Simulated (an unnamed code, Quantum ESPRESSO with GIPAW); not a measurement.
# MgF2 (Sellaite): working out the 25Mg quadrupolar coupling

A plane-wave PAW calculation (PBE, the unnamed code) gives this electric field gradient, in 10²¹ V/m² and Cartesian axes, at one Mg site of MgF2 (Sellaite) (atom 1; MgF6; site symmetry mmm):

```
      0.2394        0.5152        0.0000
      0.5152        0.2394        0.0000
      0.0000        0.0000       -0.4788
```

25Mg has spin 5/2, Q = 0.1994 barn and |γ|/2π = 2.6083 MHz/T. The cell is the P4_2/mnm form of a database entry, static and at 0 K. 

**Task.** Find C_Q, η_Q and ν_Q, and the shift and width of the central transition under fast MAS at 14.1 T and 16.4 T.

1. The tensor is symmetric and traceless. Its eigenvalues, ordered by size, are V_xx = -0.2758, V_yy = -0.4788 and V_zz = 0.7546.

2. η_Q = (V_xx − V_yy)/V_zz = 0.269.

3. C_Q = eQV_zz/h. One unit of 10²¹ V/m² with one barn gives 24.18 MHz, so C_Q = 24.18 × 0.1994 × 0.7546 = 3.638 MHz. A spectrum shows its size, not its sign.

4. ν_Q = 3C_Q/[2I(2I−1)] = 0.546 MHz in size, and P_Q = |C_Q|√(1 + η²/3) = 3.682 MHz.

5. The resonances lie at ν0 = 36.78 and 42.78 MHz, so ν_Q/ν0 is 0.015 at most and second order holds. The centre of gravity moves by δ_Q = −(3/40)(P_Q/ν0)² F × 10⁶ ppm, with F = [I(I+1) − 3/4]/[I²(2I−1)²] = 0.08: -60.1 ppm at 14.1 T and -44.5 ppm at 16.4 T.

6. Summing the second-order term over orientations gives a full width of 137 ppm (5.1 kHz) and 102 ppm (4.3 kHz). In ppm both fall as 1/B²: (14.1/16.4)² = 0.739. The spinning rate must pass the static width for this shape to show cleanly.

The run (unnamed code, SCF and fields at the nuclei, PBE, MgF2, 6 atoms, k-mesh 4×4×6, cutoff 420 eV) took 0.64 s on 4 threads of Arm Neoverse V2, shared host.

[Banner, clock, file and message-heading lines were taken out of the pw.x and gipaw.x logs.]

[Logs are printed without paths, hosts, clocks, repeated set-up lines and the standing remarks that a program may print on its own settings, such as how far it seeks lower states.]

[Hosts, paths, dates, database ids (printed as entryN), source tags and the programs' standing remarks are cut or masked in the printed files.]

[This study's Quantum ESPRESSO runs used a patched development version (8.0dev).]
